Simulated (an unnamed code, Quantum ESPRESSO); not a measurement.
## TiRu (Pm-3m): what goes wrong in a phonon run

What do faulty inputs do to a phonon run on TiRu (Pm-3m)?

Program: Quantum ESPRESSO 7.5. Level of theory: DFT LDA, scalar-relativistic, plane waves, PseudoDojo norm-conserving pseudopotentials. Results are calculated unless marked as measured.

Most raw output is cut from this account.

### Step 1. Set-up

Symmetry: Pm-3m, No. 221, cubic system. The conventional cell has a = 3.023 Å, b = 3.023 Å, c = 3.023 Å, α = 90.00°, β = 90.00°, γ = 90.00°. Nearest to Ti lie 8 Ru at 2.62 Å. Nearest to Ru lie 8 Ti at 2.62 Å. Farther neighbours are not listed.

### Step 2. Ground state

Perturbation theory inherits every error of the wavefunctions, so the threshold is set near the limit of the arithmetic. Occupations are smeared.

Input file scf.in:

```
&control
   calculation = 'scf'
   prefix = 'x'
   outdir = './tmp'
   pseudo_dir = './pseudo'
   tprnfor = .true.
   tstress = .true.
/
&system
   ibrav = 1
   celldm(1) = 5.71187331
   nat = 2
   ntyp = 2
   ecutwfc = 88.0
   occupations = 'smearing'
   smearing = 'mv'
   degauss = 0.02
/
&electrons
   conv_thr = 1.0d-12
   mixing_beta = 0.7
   electron_maxstep = 100
/
ATOMIC_SPECIES
 Ti     47.8670  Ti.upf
 Ru    101.0700  Ru.upf
ATOMIC_POSITIONS crystal
 Ti     0.500000000   0.500000000   0.500000000
 Ru     0.000000000   0.000000000   0.000000000
K_POINTS automatic
 12 12 12 0 0 0
```

The run is started by

```
$ OMP_NUM_THREADS=1 mpirun -n 4 pw.x -nk 4 -in scf.in > scf.out
```

Wall time 24 s (4 MPI ranks of Arm Neoverse V2, shared host); 94 s of CPU time.

Read from the output:

| Quantity | Value |
| --- | --- |
| volume per atom | 13.81 Å³ |
| pressure | -0.021 GPa |
| gap on the k-mesh | 0 eV |

The cell stands at -0.021 GPa, close enough for phonons.

### Step 3. Linear response at Γ

At q = 0 one unit cell holds all displacements; symmetry groups them into irreducible representations that are solved one by one. With smeared occupations no response to a homogeneous field can be asked.

Input file ph.in:

```
phonons
&inputph
   prefix = 'x'
   outdir = './tmp'
   fildyn = 'g.dyn'
   tr2_ph = 1.0d-18
   alpha_mix(1) = 0.4
   nmix_ph = 8
/
0.000000000000 0.000000000000 0.000000000000
```

The run is started by

```
$ OMP_NUM_THREADS=1 mpirun -n 4 ph.x -nk 4 -in ph.in > ph.out
```

The job ended after 3.6 min (4 MPI ranks).

This step gave:

```
largest acoustic frequency at the zone centre before the sum rule : 0.35 cm⁻¹
highest optical zone-centre mode (no LO-TO term)                  : 232.1 cm⁻¹
lowest optical zone-centre mode                                   : 232.1 cm⁻¹
```

The acoustic modes at Γ come out as far as 0.3 cm⁻¹ from zero, where they should vanish, a small numerical error.

### Step 4. Response at one wavevector: a field response off the zone centre

A fault is put into the input on purpose.

It starts from a fresh copy of the ground state of step 2.

Input file ph.in:

```
phonons
&inputph
   prefix = 'x'
   outdir = './tmp'
   fildyn = 'b.dyn'
   tr2_ph = 1.0d-18
   epsil = .true.
   alpha_mix(1) = 0.4
   nmix_ph = 8
/
0.300000000000 0.000000000000 0.000000000000
```

It took 0.5 s on 4 MPI ranks.

The program refused the input: “Error in routine phq_readin (1): gamma is needed for elec.field”.

The fault: a field response off the zone centre.

A homogeneous field has q = 0; epsil belongs to the run at Γ.

### Step 5. Response at one wavevector: a threshold far too loose

It starts from a fresh copy of the ground state of step 2.

Input file ph.in:

```
phonons
&inputph
   prefix = 'x'
   outdir = './tmp'
   fildyn = 'b.dyn'
   tr2_ph = 1.0d-04
   alpha_mix(1) = 0.4
   nmix_ph = 8
/
0.500000000043 0.000000000000 0.500000000043
```

The job ended after 79 s (4 MPI ranks; 5.2 min of CPU time).

The program raised no error, yet the settings are not those of a careful run.

The fault: a threshold far too loose.

The self-consistent response stops after a few iterations; the threshold belongs many orders lower.

### Step 6. Outcome

```
A field response off the zone centre (ph.x) : refused: Error in routine phq_readin (1): gamma is needed for elec.field
A threshold far too loose (ph.x)            : ran to the end
```

An error message ends the chain for a field response off the zone centre. It runs on without an error for a threshold far too loose; there the results, not the exit status, have to be read.

[Host names and launcher messages were left out of these logs when they were recorded.]

[Logs are printed without paths, hosts, clocks, repeated set-up lines and the standing remarks that a program may print on its own settings, such as how far it seeks lower states.]

[Hosts, paths, dates, database ids (printed as entryN), source tags and the programs' standing remarks are cut or masked in the printed files.]
